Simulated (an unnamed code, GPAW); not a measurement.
# Accuracy in the optics of MoSeS (model structure)

Aim: to see which settings the spectrum of MoSeS (model structure) depends on. The structure is a model built here, which may or may not match a known phase. The cell is first relaxed with the unnamed code.

Method: DFT, RPBE, plane-wave PAW (GPAW data sets), scalar-relativistic, RPA, optical limit, in GPAW 26.7.0.

### Step 1. Set-up

The cell holds 3 atoms: 1 Mo, 1 Se and 1 S. Cell: a = 3.188 Å, b = 3.188 Å, c = 30.127 Å, α = 90.0°, β = 90.0°, γ = 120.0°. All W replaced by Mo in a single layer of WSeS. Vacuum lies along c. The height across the vacuum is the one that the program set for its solve, not the one typed.

### Step 2. Relaxation

The structure was built or cut out here, so it is relaxed before any spectrum is computed.

This step: DFT, RPBE, plane-wave PAW, default files, scalar-relativistic, relaxation (unnamed code).

File input.yaml:

```yaml
crystal:
  lattice:
    - [3.1876830232, 0.0, 0.0]
    - [-1.5938415116, 2.7606144773, 0.0]
    - [0.0, 0.0, 19.22355968]
  atoms:
    - { symbol: Mo, position: [0.0, 0.0, 0.49562623] }
    - { symbol: Se, position: [0.3333333333, 0.6666666667, 0.58228409] }
    - { symbol: S, position: [0.3333333333, 0.6666666667, 0.41771591] }
  periodic: [true, true, false]
kpoints:
  mp_grid: { grid: [8, 8, 1] }
scf:
  occupations: { method: fermi_dirac, width: 0.05 }
hamiltonian:
  xc: rpbe
output:
  forces: true
  stress: true
relax:
  f_tol: 0.02
  max_steps: 50
  cell: {}
```

Started as:

```console
> dft run input.yaml --threads 1 --pin off --max-ram 4096MiB --backend cpu --events-out ev --progress --plain --runs-dir out
```

Numbers of over 12 decimals in the logs are rounded to 6 here.

The log of the run:

```text
[...]
F+E_penalty+E_count = -11345.98809625 eV   max|allowed force component| = 3.149e-3 eV/Å   (the final SCF, on the basis selected at the relaxed cell)
  cell:  # Å, volume = 280.4033 Å³
    - [3.278288, 3.3530446267542585e-18, 0]
    - [-1.639144, 2.839080, 0]
    - [0, 0, 30.127172]
  atoms:
    - { symbol: Mo, position: [-2.475741970292231e-17, 3.700743415524895e-17, 0.316168] }
    - { symbol: Se, position: [0.333333, 0.666667, 0.372771] }
    - { symbol: S, position: [0.333333, 0.666667, 0.265391] }
[key lines of the parts left out:]
SCF converged after 9 iterations
Free energy (F): -11345.988096 eV
Fermi energy:    -4.759420 eV
P = ½ c Tr σ = -0.0132 N/m
```

It took 28 s on 1 thread of Arm Neoverse V2, shared host; peak memory 0.45 GiB.

With the open boundary the program solves in a cell lengthened to 30.1 Å along the normal; volumes below are of that cell.

Relaxation path:

```csv
step,energy less that of the first step (eV),largest force component (eV/Å),volume (Å³)
1,0.0000,1.2814,265.12
2,-0.1327,0.6129,280.25
3,-0.1452,0.1067,282.55
4,-0.1466,0.0891,279.66
5,-0.1468,0.0030,280.40
6*,-0.1473,0.0031,280.40
```

Relaxation steps marked * repeat the geometry before them on a plane-wave basis chosen anew for their cell, so energy and pressure can jump there.

Forces are held to the 6 operations that the run works with; a distortion that breaks them can't arise in this run.

| cell as run | before | after | change |
| --- | --- | --- | --- |
| a (Å) | 3.188 | 3.278 | +2.8 % |
| b (Å) | 3.188 | 3.278 | +2.8 % |

The atoms that moved most (Å, along periodic axes as changes of fractional coordinates times the final cell, across vacuum about the mean position):

| atom | dx | dy | dz | length |
| --- | --- | --- | --- | --- |
| Se2 | 0.000 | 0.000 | 0.037 | 0.037 |
| S3 | 0.000 | 0.000 | -0.035 | 0.035 |

Final coordinates:

```xyz
3
Lattice="3.2783 0.0000 0.0000 -1.6391 2.8391 0.0000 0.0000 0.0000 30.1272" Properties=species:S:1:pos:R:3
Mo    0.0000    0.0000    9.5252
Se    0.0000    1.8927   11.2305
S     0.0000    1.8927    7.9955
```

The relaxation ends with a largest force component of 0.0031 eV/Å.

### Step 3. Ground state

The self-consistent density comes first; it also tells whether there is a gap, which decides the occupations and the need for a Drude term.

This step: DFT, RPBE, plane-wave PAW (GPAW data sets), scalar-relativistic, ground state (GPAW 26.7.0).

The cell differs from the one that the last finished run ended in (c 30.127 → 19.224 Å).

File gs.py:

```python
from ase import Atoms
from ase.dft.bandgap import bandgap
from gpaw import GPAW, PW, FermiDirac

atoms = Atoms(['Mo', 'Se', 'S'],
              cell=[[3.278287646403, 0.000000000000, 0.000000000000],
                    [-1.639143823201, 2.839080382698, 0.000000000000],
                    [0.000000000000, 0.000000000000, 19.223559680000]],
              scaled_positions=[[1.000000000000, 0.000000000000, 0.495434012000],
                                [0.333333333333, 0.666666666667, 0.584143424700],
                                [0.333333333333, 0.666666666667, 0.415856575300]],
              pbc=[True, True, False])
atoms.calc = GPAW(mode=PW(400), xc='RPBE', kpts={'size': (8, 8, 1), 'gamma': True},
                  occupations=FermiDirac(0.05), maxiter=150, txt='gs.txt')
print('energy (eV)', atoms.get_potential_energy())
print('Fermi level (eV)', atoms.calc.get_fermi_level())
print('valence electrons', atoms.calc.get_number_of_electrons())
print('gap (eV)', bandgap(atoms.calc, output=None)[0])
print('direct gap (eV)', bandgap(atoms.calc, direct=True, output=None)[0])
atoms.calc.write('gs.gpw')
```

Started as:

```console
> OMP_NUM_THREADS=1 python gs.py
```

The log of the run:

```text
__  _  _
 | _ |_)|_||  |
 |__||  | ||/\| - 26.7.0

Versions:
  Python: 3.12.14
  ASE:    3.29.0
  Numpy:  2.5.5
  Scipy:  1.18.1
  Libxc:  7.0.0

Input parameters:
  mode=PW(ecut=400.0),
  kpts=MonkhorstPack(size=(8, 8, 1), gamma=True),
  maxiter=150,
  occupations=Occupations(name='fermi-dirac', width=0.05, fixmagmom=False),
  xc=XC(name='RPBE')

Diagonalizing LCAO Hamiltonian
Converting LCAO to pw mode

         Se

[...]
|         18 |         4.026 |     0.000 |
|         19 |         4.447 |     0.000 |

Gap: 1.576 eV
Transition (v -> c):
  (s=0, k=0, n=12, [0.00, 0.00, 0.00]) -> (s=0, k=6, n=13, [0.38, 0.38, 0.00])
Direct/indirect transitions are different
Direct gap: 1.730 eV
Transition at: (s=0, k=6, n=12, [0.38, 0.38, 0.00])
vacuum-level: 4.265  # V

--- standard output ---
energy (eV) -19.921505
Fermi level (eV) -0.512620
valence electrons 26.0
gap (eV) 1.575574
direct gap (eV) 1.729808
[key lines of the parts left out:]
Converged in 12 steps
Free energy:     -19.921505
dipole moment: (-9.951563, -8.405550, 0.054635)  # |e|*Ang
```

Numbers from this step:

* energy: -19.92 eV
* Fermi energy: -0.5126 eV
* gap on the k-mesh: 1.576 eV
* direct gap on the mesh: 1.730 eV
* electrons: 26

There is a gap, 1.58 eV on this mesh (points off the mesh can give less), so no carriers' term is needed.

### Step 4. Bands for the response

The response needs many more empty bands than the density does.

This step: DFT, RPBE, plane-wave PAW (GPAW data sets), scalar-relativistic, bands at fixed density (GPAW 26.7.0).

File nscf.py:

```python
from ase.dft.bandgap import bandgap
from gpaw import GPAW, FermiDirac

calc = GPAW('gs.gpw').fixed_density(kpts={'size': (24, 24, 1), 'gamma': True}, nbands=52, convergence={'bands': 46},
                                    occupations=FermiDirac(0.001), txt='nscf.txt')
print('gap (eV)', bandgap(calc, output=None)[0])
print('direct gap (eV)', bandgap(calc, direct=True, output=None)[0])
print('top band over the Fermi level (eV)', min(calc.get_eigenvalues(kpt=k)[45] for k in range(len(calc.get_ibz_k_points()))) - calc.get_fermi_level())
calc.write('full.gpw', mode='all')
```

Started as:

```console
> OMP_NUM_THREADS=1 python nscf.py
```

The log of the run:

```text
Diagonalizing LCAO Hamiltonian
Converting LCAO to pw mode
convergence criteria:
- Maximum integral of absolute [eigenst]ate change: 4e-08 eV^2 / valence electron
maximum number of iterations: 150

SCF iterations
|iter     |      energy | eigst |  dens |
|iter:   1||             | +3.34 |       |
|iter:   2||             | +2.03 |       |
|iter:   3||             | +1.13 |       |
[...]
|iter:  14||             | -6.83 |       |
|iter:  15||             | -7.19 |       |
|iter:  16||             | -7.52c|       |
SCF steps: 16
  __  _  _
 | _ |_)|_||  |
 |__||  | ||/\| - 26.7.0

Versions:
  Python: 3.12.14
  ASE:    3.29.0
  Numpy:  2.5.5
  Scipy:  1.18.1
  Libxc:  7.0.0

Input parameters:
  mode=PW(ecut=400.0),
  convergence={'bands': 46},
  gpts=array([16, 16, 90]),
  kpts=MonkhorstPack(size=(24, 24, 1), gamma=True),
  maxiter=150,
  nbands=52,
  occupations=Occupations(name='fermi-dirac', width=0.001, fixmagmom=False),
  parallel={},
  xc=XC(name='RPBE')

--- standard output ---
gap (eV) 1.425817
direct gap (eV) 1.477185
top band over the Fermi level (eV) 17.295313
```

Read-outs, printed or worked out from the files:

- gap on the k-mesh: 1.426 eV
- direct gap on the mesh: 1.477 eV

### Step 5. Dielectric function, RPA

Transitions between filled and empty bands, summed over the zone, give the optical response, so mesh, band count and broadening shape it.

The induced potential is part of this response.

This step: DFT, RPBE, plane-wave PAW (GPAW data sets), scalar-relativistic, RPA, optical limit (GPAW 26.7.0).

File df.py:

```python
from gpaw.response.df import DielectricFunction

df = DielectricFunction('full.gpw', frequencies={'type': 'nonlinear', 'domega0': 0.03, 'omega2': 8},
                        ecut=80,
                        eta=0.2,
                        nbands=46,
                        truncation='2D',
                        txt='df.txt')
for direction in ['x', 'z']:
    df.get_polarizability(xc='RPA', direction=direction, filename=f'df_{direction}.csv')
```

Started as:

```console
> OMP_NUM_THREADS=1 python df.py
```

The log of the run:

```text
Using integrator: PointIntegrator
NonLinearFrequencyDescriptor(from 0.000 to 84.484 eV, 525 points)
Nonperiodic BCs:  [False False  True]
Using integrator: PointIntegrator
NonLinearFrequencyDescriptor(from 0.000 to 84.484 eV, 525 points)
Nonperiodic BCs:  [False False  True]

Calculating chi0 body with:
    Ground state adapter containing:
    Number of spins: 1
    Number of kpoints: 576
    Number of irreducible kpoints: 61
    Number of completely occupied states: 13
    Number of partially occupied states: 13

    Linear response parametrization:
    q_c: [0.0, 0.0, 0.0]
[...]
Calculating chi0 optical extensions with:
    Ground state adapter containing:
    Number of spins: 1
    Number of kpoints: 576
    Number of irreducible kpoints: 61
    Number of completely occupied states: 13
    Number of partially occupied states: 13

    Linear response parametrization:
    Number of frequency points: 525
    Planewave cutoff: 80.0
    Number of bands: 46
    Number of planewaves: 311
    Broadening (eta): 0.2
Integrating chi0 head and wings.

Symmetries of q_c:
    Direct symmetries (Uq -> q): 6
    Indirect symmetries (TUq -> q): 6
In total 12 allowed symmetries.

61 groups of equivalent kpoints. 89.409722% reduction.

Integral kind: spectral function wings
```

This step gave:

```
static polarisability along x : 6.644 Å
strongest absorbance peak     : 2.900 eV
peak absorbance               : 16.99 %
```

Values under the direct gap are tails of Lorentzian lines. Absorbance of the free sheet, E ∥ x against photon energy; read off at these points:

| photon energy (eV) | absorbance of the free sheet, E ∥ x (%) |
| --- | --- |
| 0.00 | 0 |
| 0.50 | 0.0513 |
| 1.00 | 0.292 |
| 1.50 | 1.76 |
| 2.00 | 4.40 |
| 2.50 | 11.9 |
| 2.90 | 17.0 |
| 3.00 | 16.4 |
| 3.50 | 15.1 |
| 4.00 | 14.1 |
| 4.50 | 12.0 |
| 5.00 | 11.4 |
| 5.50 | 11.2 |
| 5.92 | 12.4 |
| 6.00 | 12.3 |
| 6.50 | 9.28 |
| 7.00 | 8.13 |
| 7.50 | 5.92 |
| 8.00 | 5.39 |
| 8.50 | 6.98 |
| 9.00 | 7.52 |
| 9.50 | 8.77 |
| 10.00 | 11.3 |
| 10.17 | 11.6 |
| 10.50 | 11.0 |
| 11.00 | 10.7 |
| 11.50 | 10.4 |
| 12.00 | 8.65 |
| 12.50 | 8.85 |
| 13.00 | 8.45 |
| 13.50 | 6.95 |
| 14.00 | 7.14 |
| 14.50 | 6.37 |

### Step 6. Coarser mesh, 12×12×1

The spectrum is a sum over the zone, so the mesh is the first thing to converge.

This step: DFT, RPBE, plane-wave PAW (GPAW data sets), scalar-relativistic, bands at fixed density (GPAW 26.7.0).

Changes to nscf.py since step 4:

```diff
@@ -3,3 +3,3 @@
 
-calc = GPAW('gs.gpw').fixed_density(kpts={'size': (24, 24, 1), 'gamma': True}, nbands=52, convergence={'bands': 46},
+calc = GPAW('gs.gpw').fixed_density(kpts={'size': (12, 12, 1), 'gamma': True}, nbands=52, convergence={'bands': 46},
                                     occupations=FermiDirac(0.001), txt='nscf.txt')
```

Started as:

```console
> OMP_NUM_THREADS=1 python nscf.py
```

The log of the run:

```text
Diagonalizing LCAO Hamiltonian
Converting LCAO to pw mode
convergence criteria:
- Maximum integral of absolute [eigenst]ate change: 4e-08 eV^2 / valence electron
maximum number of iterations: 150

SCF iterations
|iter     |      energy | eigst |  dens |
|iter:   1||             | +3.34 |       |
|iter:   2||             | +2.03 |       |
|iter:   3||             | +1.13 |       |
[...]
|iter:  16||             | -7.01 |       |
|iter:  17||             | -7.39 |       |
|iter:  18||             | -7.74c|       |
SCF steps: 18
  __  _  _
 | _ |_)|_||  |
 |__||  | ||/\| - 26.7.0

Versions:
  Python: 3.12.14
  ASE:    3.29.0
  Numpy:  2.5.5
  Scipy:  1.18.1
  Libxc:  7.0.0

Input parameters:
  mode=PW(ecut=400.0),
  convergence={'bands': 46},
  gpts=array([16, 16, 90]),
  kpts=MonkhorstPack(size=(12, 12, 1), gamma=True),
  maxiter=150,
  nbands=52,
  occupations=Occupations(name='fermi-dirac', width=0.001, fixmagmom=False),
  parallel={},
  xc=XC(name='RPBE')

--- standard output ---
gap (eV) 1.425817
direct gap (eV) 1.477185
top band over the Fermi level (eV) 17.295313
```

### Step 7. Dielectric function on the coarser mesh, 12×12×1

A change of the response mesh tests the sum over the zone.

This step: DFT, RPBE, plane-wave PAW (GPAW data sets), scalar-relativistic, RPA, optical limit (GPAW 26.7.0).

Changes to df.py since step 5:

```diff
@@ -8,3 +8,3 @@
                         txt='df.txt')
-for direction in ['x', 'z']:
+for direction in ['x']:
     df.get_polarizability(xc='RPA', direction=direction, filename=f'df_{direction}.csv')
```

Started as:

```console
> OMP_NUM_THREADS=1 python df.py
```

The log of the run:

```text
Using integrator: PointIntegrator
NonLinearFrequencyDescriptor(from 0.000 to 84.484 eV, 525 points)
Nonperiodic BCs:  [False False  True]
Using integrator: PointIntegrator
NonLinearFrequencyDescriptor(from 0.000 to 84.484 eV, 525 points)
Nonperiodic BCs:  [False False  True]

Calculating chi0 body with:
    Ground state adapter containing:
    Number of spins: 1
    Number of kpoints: 144
    Number of irreducible kpoints: 19
    Number of completely occupied states: 13
    Number of partially occupied states: 13

    Linear response parametrization:
    q_c: [0.0, 0.0, 0.0]
[...]
Calculating chi0 optical extensions with:
    Ground state adapter containing:
    Number of spins: 1
    Number of kpoints: 144
    Number of irreducible kpoints: 19
    Number of completely occupied states: 13
    Number of partially occupied states: 13

    Linear response parametrization:
    Number of frequency points: 525
    Planewave cutoff: 80.0
    Number of bands: 46
    Number of planewaves: 311
    Broadening (eta): 0.2
Integrating chi0 head and wings.

Symmetries of q_c:
    Direct symmetries (Uq -> q): 6
    Indirect symmetries (TUq -> q): 6
In total 12 allowed symmetries.

19 groups of equivalent kpoints. 86.805556% reduction.

Integral kind: spectral function wings
```

Numbers from this step:

* static polarisability along x: 6.646 Å

The sum runs over mesh points 0.18 Å⁻¹ apart with no interpolation, so peaks are partly noise of the mesh and static values carry its error.

The runs together. Absorbance of the free sheet against photon energy; read off at these points:

```
photon energy (eV)  base run (%)  dielectric function on the coarser mesh, 12×12×1 (%)
              0.00             0                                                     0
              0.50        0.0513                                                0.0516
              1.00         0.292                                                 0.298
              1.50          1.76                                                  1.68
              2.00          4.40                                                  4.50
              2.50          11.9                                                  11.9
              2.90          17.0                                                  17.1
              3.00          16.4                                                  16.2
              3.50          15.1                                                  15.2
              4.00          14.1                                                  13.8
              4.50          12.0                                                  11.2
              5.00          11.4                                                  11.7
              5.50          11.2                                                  11.2
              5.92          12.4                                                  12.5
              6.00          12.3                                                  12.4
              6.50          9.28                                                  9.57
              7.00          8.13                                                  8.01
              7.50          5.92                                                  6.29
              8.00          5.39                                                  5.27
              8.50          6.98                                                  6.90
              9.00          7.52                                                  7.55
              9.50          8.77                                                  8.63
             10.00          11.3                                                  11.3
             10.17          11.6                                                  10.7
             10.50          11.0                                                  11.3
             10.66          10.8                                                  11.6
             11.00          10.7                                                  10.4
             11.50          10.4                                                  10.7
             12.00          8.65                                                  8.09
             12.50          8.85                                                  9.10
             13.00          8.45                                                  8.62
             13.50          6.95                                                  6.54
             14.00          7.14                                                  7.27
             14.50          6.37                                                  6.33
```

The static polarisability hardly moves (6.644 to 6.646 Å).

### Step 8. What came out

```
static polarisability along x : 6.64 Å
strongest absorbance peak     : 2.90 eV
peak absorbance               : 17.0 %
```

The static polarisability changes by under 1 % in “dielectric function on the coarser mesh, 12×12×1”. In the base run the highest peak of the absorbance is 17.0 % of normally incident light, at 2.90 eV (E ∥ x, up to 15 eV). Excitons and phonon-assisted transitions are missing; RPBE gaps are as a rule too small, which pulls the onset down and the polarisability up. The sum runs over mesh points, so small or evenly spaced maxima can still be ripples of the mesh. GPAW gives the polarisability directly, with the Coulomb interaction cut off across the sheet. In this version of GPAW the matrix elements of the optical limit are incomplete, which can lower ε − 1 by up to a tenth where first-row anions or d states rule, and shift it by more in d metals.

[Machine, clock and banner lines and Python warnings are left out of the logs.]

[Logs are printed without paths, hosts, clocks, repeated set-up lines and the standing remarks that a program may print on its own settings, such as how far it seeks lower states.]

[Hosts, paths, dates, database ids (printed as entryN), source tags and the programs' standing remarks are cut or masked in the printed files.]
